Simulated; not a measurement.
# Preparing ScOF (P2_1/c) as a host crystal, part 2 of 3

Aim: the runs on the perfect crystal ScOF (P2_1/c) that a defect calculation needs first.

Plane-wave PAW DFT, PBEsol; single point of the host's primitive cell on a dense mesh (the session's first sound run).

So far: The starting structure; Primitive cell on a dense mesh; Self-consistent run.

## 4. Defect free supercell relaxed from its symmetric sites

This cell, the one that will hold the defects, is built from the relaxed host. Its coarser k-points can move the atoms a little, so it is relaxed from the symmetric sites, as the reference for the test of stability.

This step: plane-wave PAW DFT, PBEsol; relaxation of the defect-free supercell from its symmetric sites.

Contents of pristine.symmetric/input.yaml:

```yaml
crystal:
  lattice:
    - [10.3075257872, 0.0, -0.011161744]
    - [5.1537628936, 10.2489795616, -0.005580872]
    - [-1.79849901, 0.0, 10.2705875396]
  atoms:
    - { symbol: Sc, position: [0.227859214, 0.236010292, 0.1440173305] }
    - { symbol: Sc, position: [0.477859214, 0.736010292, 0.1440173305] }
    - { symbol: Sc, position: [0.161130494, 0.986010292, 0.1059826695] }
    - { symbol: Sc, position: [0.411130494, 0.486010292, 0.1059826695] }
    - { symbol: Sc, position: [0.022140786, 0.263989708, 0.3559826695] }
    - { symbol: Sc, position: [0.272140786, 0.763989708, 0.3559826695] }
    - { symbol: Sc, position: [0.088869506, 0.513989708, 0.3940173305] }
    - { symbol: Sc, position: [0.338869506, 0.013989708, 0.3940173305] }
    - { symbol: O, position: [0.0852987803, 0.3731033193, 0.0059717716] }
    - { symbol: O, position: [0.3352987803, 0.8731033193, 0.0059717716] }
    - { symbol: O, position: [0.1665979004, 0.1231033193, 0.2440282284] }
    - { symbol: O, position: [0.4165979004, 0.6231033193, 0.2440282284] }
    - { symbol: O, position: [0.1647012197, 0.1268966807, 0.4940282284] }
    - { symbol: O, position: [0.4147012197, 0.6268966807, 0.4940282284] }
    - { symbol: O, position: [0.0834020996, 0.3768966807, 0.2559717716] }
    - { symbol: O, position: [0.3334020996, 0.8768966807, 0.2559717716] }
    - { symbol: F, position: [0.139551136, 0.6636310858, 0.3295299615] }
    - { symbol: F, position: [0.389551136, 0.1636310858, 0.3295299615] }
    - { symbol: F, position: [0.0718177783, 0.9136310858, 0.4204700385] }
    - { symbol: F, position: [0.3218177783, 0.4136310858, 0.4204700385] }
    - { symbol: F, position: [0.110448864, 0.8363689142, 0.1704700385] }
    - { symbol: F, position: [0.360448864, 0.3363689142, 0.1704700385] }
    - { symbol: F, position: [0.1781822217, 0.5863689142, 0.0795299615] }
    - { symbol: F, position: [0.4281822217, 0.0863689142, 0.0795299615] }
    - { symbol: Sc, position: [0.227859214, 0.236010292, 0.6440173305] }
    - { symbol: Sc, position: [0.477859214, 0.736010292, 0.6440173305] }
    - { symbol: Sc, position: [0.161130494, 0.986010292, 0.6059826695] }
    - { symbol: Sc, position: [0.411130494, 0.486010292, 0.6059826695] }
    - { symbol: Sc, position: [0.022140786, 0.263989708, 0.8559826695] }
    - { symbol: Sc, position: [0.272140786, 0.763989708, 0.8559826695] }
[... 60 atom lines left out ...]
    - { symbol: F, position: [0.5718177783, 0.9136310858, 0.9204700385] }
    - { symbol: F, position: [0.8218177783, 0.4136310858, 0.9204700385] }
    - { symbol: F, position: [0.610448864, 0.8363689142, 0.6704700385] }
    - { symbol: F, position: [0.860448864, 0.3363689142, 0.6704700385] }
    - { symbol: F, position: [0.6781822217, 0.5863689142, 0.5795299615] }
    - { symbol: F, position: [0.9281822217, 0.0863689142, 0.5795299615] }
basis:
  ecutwfc: 420
  xc_grid: 2
hamiltonian:
  xc: pbesol
kpoints:
  mp_grid: { grid: [1, 1, 1] }
scf:
  occupations: { method: fermi_dirac, width: 0.01 }
  max_iter: 80
output:
  forces: true
relax:
  f_tol: 0.01
  max_steps: 60
  escape_saddle: false
checkpoint:
  write: "../pristine.symmetric.run"
  compress: false
  write_wavefunctions: false
  write_every: 100000
```

On the command line:

```sh
dft run input.yaml --threads 4 --pin off --max-ram 7536MiB --backend cpu --events-out ev --progress --plain --runs-dir out
```

Numbers of over 12 decimals in the logs are rounded to 6 here.

Log:

```text
[... repeated set-up lines and file paths are left out, and long positions are rounded to six places ...]
[...]
Crystal: 96 atoms, lattice volume = 1084.796 Å³
Basis set: ecut = 420 eV, 21205 PW (Γ), exchange–correlation on 144×160×144 points (8 copies of the dense FFT grid, shifted against one another)
Bands: 480, of which v1, the nominal top of the filled ones, is band 384 counted from 1 (383 counted from 0)
Symmetry: 32 space group operations
[...]
k-points: 1
[...]
SCF iter   1: F=—  HF=-111320.841140 eV  |F-HF|=—  |Δ(HF+E_count)|=         —  Δρ=1.67e-2  dr2=2.27e0  ethr=1.77e-3  ⟨swp⟩=5.0  Hψ=1716  notcnv=0  defer=30
[...]
SCF iter   7: F=-111320.274065 eV  HF=-111320.274064 eV  |F-HF|=7.87e-7  |Δ(HF+E_count)|=   2.21e-5  Δρ=8.57e-6  dr2=1.02e-6  ethr=3.26e-10  ⟨swp⟩=4.0  Hψ=1434  notcnv=0
SCF 1 converged in 7 iterations: F = -111320.274065 eV  dr2 = 1.02e-6
[...]
relax step   1: F+E_penalty+E_count = -111320.27406515 eV  Δ(F+E_penalty+E_count) = +0.000e0 eV  max|allowed force component| = 8.578e-3 eV/Å  Δτ_max = 0.0000 Å  (7 SCF iters, dr2 threshold 2.50e-6 eV, accepted)
[...]
iter 1 solved again at ethr=1.44e-10 eV; its pass at ethr=3.10e-3 eV (dr2=1.10e-6 eV) is discarded
[...]
SCF iter   4: F=-111320.274065 eV  HF=-111320.274065 eV  |F-HF|=6.84e-9  |Δ(HF+E_count)|=   8.81e-8  Δρ=1.32e-6  dr2=1.62e-8  ethr=1.30e-11  ⟨swp⟩=2.0  Hψ=1192  notcnv=0
SCF 2 converged in 4 iterations: F = -111320.274065 eV  dr2 = 1.62e-8
relax step   2: F+E_penalty+E_count = -111320.27406539 eV  Δ(F+E_penalty+E_count) = -2.384e-7 eV  max|allowed force component| = 8.594e-3 eV/Å  Δτ_max = 0.0000 Å  (4 SCF iters, accepted)
SCF converged after 4 iterations
Free energy (F): -111320.274065 eV
[...]
Internal energy: -111320.274065 eV  (E = F + TS)
E sigma→0 (E₀):  -111320.274065 eV
Fermi energy:    9.751435 eV
[...]
--- Forces (eV/Å), atoms counted from 1 ---
  atom   1  Sc    -0.00326154    -0.00382679    -0.00216289
  atom   2  Sc    -0.00326154    -0.00382679    -0.00216289
  atom   3  Sc     0.00326154    -0.00382679     0.00216289
  atom   4  Sc     0.00326154    -0.00382679     0.00216289
  atom   5  Sc     0.00326154     0.00382679     0.00216289
  atom   6  Sc     0.00326154     0.00382679     0.00216289
  atom   7  Sc    -0.00326154     0.00382679    -0.00216289
  atom   8  Sc    -0.00326154     0.00382679    -0.00216289
  atom   9  O     -0.00859422    -0.00096506     0.00500609
  atom  10  O     -0.00859422    -0.00096506     0.00500609
  atom  11  O      0.00859422    -0.00096506    -0.00500609
  atom  12  O      0.00859422    -0.00096506    -0.00500609
  atom  13  O      0.00859422     0.00096506    -0.00500609
  atom  14  O      0.00859422     0.00096506    -0.00500609
  atom  15  O     -0.00859422     0.00096506     0.00500609
  atom  16  O     -0.00859422     0.00096506     0.00500609
  atom  17  F      0.00244390     0.00143825     0.00211495
  atom  18  F      0.00244390     0.00143825     0.00211495
  atom  19  F     -0.00244390     0.00143825    -0.00211495
  atom  20  F     -0.00244390     0.00143825    -0.00211495
  atom  21  F     -0.00244390    -0.00143825    -0.00211495
  atom  22  F     -0.00244390    -0.00143825    -0.00211495
  atom  23  F      0.00244390    -0.00143825     0.00211495
  atom  24  F      0.00244390    -0.00143825     0.00211495
  atom  25  Sc    -0.00326154    -0.00382679    -0.00216289
  atom  26  Sc    -0.00326154    -0.00382679    -0.00216289
  atom  27  Sc     0.00326154    -0.00382679     0.00216289
  atom  28  Sc     0.00326154    -0.00382679     0.00216289
  atom  29  Sc     0.00326154     0.00382679     0.00216289
  atom  30  Sc     0.00326154     0.00382679     0.00216289
  atom  31  Sc    -0.00326154     0.00382679    -0.00216289
  atom  32  Sc    -0.00326154     0.00382679    -0.00216289
  atom  33  O     -0.00859422    -0.00096506     0.00500609
  atom  34  O     -0.00859422    -0.00096506     0.00500609
  atom  35  O      0.00859422    -0.00096506    -0.00500609
  atom  36  O      0.00859422    -0.00096506    -0.00500609
  atom  37  O      0.00859422     0.00096506    -0.00500609
  atom  38  O      0.00859422     0.00096506    -0.00500609
  atom  39  O     -0.00859422     0.00096506     0.00500609
  atom  40  O     -0.00859422     0.00096506     0.00500609
[...]
atom  85  O      0.00859422     0.00096506    -0.00500609
  atom  86  O      0.00859422     0.00096506    -0.00500609
  atom  87  O     -0.00859422     0.00096506     0.00500609
  atom  88  O     -0.00859422     0.00096506     0.00500609
  atom  89  F      0.00244390     0.00143825     0.00211495
  atom  90  F      0.00244390     0.00143825     0.00211495
  atom  91  F     -0.00244390     0.00143825    -0.00211495
  atom  92  F     -0.00244390     0.00143825    -0.00211495
  atom  93  F     -0.00244390    -0.00143825    -0.00211495
  atom  94  F     -0.00244390    -0.00143825    -0.00211495
  atom  95  F      0.00244390    -0.00143825     0.00211495
  atom  96  F      0.00244390    -0.00143825     0.00211495
  max |Σ_I F_I| component: 1.26e-17 eV/Å
--- Relaxed structure (2 steps of the walk, 2 accepted, 0 SCFs on fresh bases) ---
  F+E_penalty+E_count = -111320.27406539 eV   max|allowed force component| = 8.594e-3 eV/Å
  atoms:
    - { symbol: Sc, position: [0.227859, 0.236010292, 0.144017] }
    - { symbol: Sc, position: [0.477859, 0.736010, 0.1440173305] }
    - { symbol: Sc, position: [0.161130, 0.986010292, 0.1059826695] }
    - { symbol: Sc, position: [0.411130, 0.486010292, 0.1059826695] }
    - { symbol: Sc, position: [0.022141, 0.263989708, 0.355983] }
    - { symbol: Sc, position: [0.272141, 0.763989708, 0.355983] }
    - { symbol: Sc, position: [0.088870, 0.513989708, 0.3940173305] }
    - { symbol: Sc, position: [0.338869506, 0.013989708, 0.3940173305] }
    - { symbol: O, position: [0.085299, 0.3731033193, 0.0059717716] }
    - { symbol: O, position: [0.335299, 0.8731033193, 0.0059717716] }
    - { symbol: O, position: [0.166598, 0.123103, 0.244028] }
    - { symbol: O, position: [0.416598, 0.623103, 0.244028] }
    - { symbol: O, position: [0.1647012197, 0.1268966807, 0.4940282284] }
    - { symbol: O, position: [0.414701, 0.6268966807, 0.494028] }
    - { symbol: O, position: [0.0834020996, 0.3768966807, 0.255972] }
    - { symbol: O, position: [0.3334020996, 0.876897, 0.2559717716] }
    - { symbol: F, position: [0.139551, 0.6636310858, 0.3295299615] }
    - { symbol: F, position: [0.389551, 0.1636310858, 0.3295299615] }
    - { symbol: F, position: [0.071818, 0.9136310858, 0.420470] }
    - { symbol: F, position: [0.321818, 0.413631, 0.420470] }
    - { symbol: F, position: [0.110449, 0.836369, 0.170470] }
    - { symbol: F, position: [0.360449, 0.336369, 0.170470] }
    - { symbol: F, position: [0.178182, 0.586369, 0.0795299615] }
    - { symbol: F, position: [0.428182, 0.0863689142, 0.0795299615] }
    - { symbol: Sc, position: [0.227859, 0.236010292, 0.6440173305] }
    - { symbol: Sc, position: [0.477859, 0.736010, 0.644017] }
    - { symbol: Sc, position: [0.161130, 0.986010292, 0.605983] }
    - { symbol: Sc, position: [0.411130, 0.486010292, 0.605983] }
    - { symbol: Sc, position: [0.022141, 0.263989708, 0.8559826695] }
    - { symbol: Sc, position: [0.272140786, 0.763989708, 0.855983] }
    - { symbol: Sc, position: [0.088870, 0.513989708, 0.894017] }
    - { symbol: Sc, position: [0.338870, 0.013989708, 0.894017] }
    - { symbol: O, position: [0.085299, 0.3731033193, 0.5059717716] }
    - { symbol: O, position: [0.335299, 0.8731033193, 0.505972] }
    - { symbol: O, position: [0.1665979004, 0.123103, 0.7440282284] }
    - { symbol: O, position: [0.416598, 0.623103, 0.7440282284] }
    - { symbol: O, position: [0.164701, 0.1268966807, 0.9940282284] }
    - { symbol: O, position: [0.414701, 0.6268966807, 0.994028] }
    - { symbol: O, position: [0.0834020996, 0.3768966807, 0.755972] }
    - { symbol: O, position: [0.333402, 0.876897, 0.7559717716] }
    - { symbol: F, position: [0.139551, 0.6636310858, 0.829530] }
    - { symbol: F, position: [0.389551, 0.1636310858, 0.829530] }
    - { symbol: F, position: [0.071818, 0.9136310858, 0.9204700385] }
    - { symbol: F, position: [0.321818, 0.413631, 0.9204700385] }
    - { symbol: F, position: [0.110449, 0.836369, 0.6704700385] }
    - { symbol: F, position: [0.360449, 0.336369, 0.6704700385] }
    - { symbol: F, position: [0.178182, 0.586369, 0.5795299615] }
    - { symbol: F, position: [0.428182, 0.0863689142, 0.5795299615] }
    - { symbol: Sc, position: [0.727859214, 0.236010292, 0.1440173305] }
    - { symbol: Sc, position: [0.977859214, 0.736010, 0.1440173305] }
    - { symbol: Sc, position: [0.661130494, 0.986010292, 0.1059826695] }
    - { symbol: Sc, position: [0.911130494, 0.486010292, 0.1059826695] }
    - { symbol: Sc, position: [0.522140786, 0.263989708, 0.355983] }
    - { symbol: Sc, position: [0.772141, 0.763989708, 0.3559826695] }
    - { symbol: Sc, position: [0.588870, 0.513989708, 0.3940173305] }
    - { symbol: Sc, position: [0.838869506, 0.013989708, 0.3940173305] }
    - { symbol: O, position: [0.5852987803, 0.3731033193, 0.0059717716] }
    - { symbol: O, position: [0.835299, 0.8731033193, 0.005972] }
    - { symbol: O, position: [0.666598, 0.123103, 0.244028] }
    - { symbol: O, position: [0.9165979004, 0.623103, 0.244028] }
    - { symbol: O, position: [0.6647012197, 0.1268966807, 0.494028] }
    - { symbol: O, position: [0.9147012197, 0.6268966807, 0.4940282284] }
    - { symbol: O, position: [0.583402, 0.3768966807, 0.2559717716] }
    - { symbol: O, position: [0.833402, 0.876897, 0.2559717716] }
    - { symbol: F, position: [0.639551, 0.6636310858, 0.3295299615] }
    - { symbol: F, position: [0.889551, 0.1636310858, 0.3295299615] }
    - { symbol: F, position: [0.571818, 0.9136310858, 0.420470] }
    - { symbol: F, position: [0.821818, 0.413631, 0.420470] }
    - { symbol: F, position: [0.610449, 0.836369, 0.1704700385] }
    - { symbol: F, position: [0.860449, 0.336369, 0.1704700385] }
    - { symbol: F, position: [0.678182, 0.586369, 0.0795299615] }
    - { symbol: F, position: [0.928182, 0.0863689142, 0.0795299615] }
    - { symbol: Sc, position: [0.727859, 0.236010292, 0.644017] }
    - { symbol: Sc, position: [0.977859, 0.736010, 0.6440173305] }
    - { symbol: Sc, position: [0.661130, 0.986010292, 0.605983] }
    - { symbol: Sc, position: [0.911130, 0.486010292, 0.605983] }
    - { symbol: Sc, position: [0.522141, 0.263989708, 0.855983] }
    - { symbol: Sc, position: [0.772141, 0.763989708, 0.855983] }
    - { symbol: Sc, position: [0.588870, 0.513989708, 0.894017] }
    - { symbol: Sc, position: [0.838870, 0.013989708, 0.894017] }
    - { symbol: O, position: [0.5852987803, 0.3731033193, 0.505972] }
    - { symbol: O, position: [0.835299, 0.8731033193, 0.505972] }
    - { symbol: O, position: [0.666598, 0.123103, 0.7440282284] }
    - { symbol: O, position: [0.916598, 0.623103, 0.744028] }
    - { symbol: O, position: [0.6647012197, 0.1268966807, 0.994028] }
    - { symbol: O, position: [0.914701, 0.6268966807, 0.994028] }
    - { symbol: O, position: [0.5834020996, 0.3768966807, 0.7559717716] }
    - { symbol: O, position: [0.833402, 0.876897, 0.755972] }
    - { symbol: F, position: [0.639551, 0.6636310858, 0.8295299615] }
    - { symbol: F, position: [0.889551, 0.1636310858, 0.8295299615] }
    - { symbol: F, position: [0.571818, 0.9136310858, 0.920470] }
    - { symbol: F, position: [0.821818, 0.413631, 0.920470] }
    - { symbol: F, position: [0.610449, 0.836369, 0.6704700385] }
    - { symbol: F, position: [0.860449, 0.336369, 0.6704700385] }
    - { symbol: F, position: [0.678182, 0.586369, 0.5795299615] }
    - { symbol: F, position: [0.928182, 0.0863689142, 0.5795299615] }
```

Wall time 9.4 s (4 threads of Intel Xeon 6975P-C (Granite Rapids), shared host); peak memory 1.7 GiB; 34 s of CPU time.

No atom moved by 0.005 Å in the relaxation.

(Part 2 of 3 ends here.)

[Logs are printed without paths, hosts, clocks, repeated set-up lines and the standing remarks that a program may print on its own settings, such as how far it seeks lower states.]

[Hosts, paths, dates, database ids (printed as entryN), source tags and the programs' standing remarks are cut or masked in the printed files.]

[Runs of the host that timed out are not shown.]

[For some hosts the program warned that the k-mesh of the response run may be too coarse for force constants and the static dielectric constant; such warnings are not always shown.]
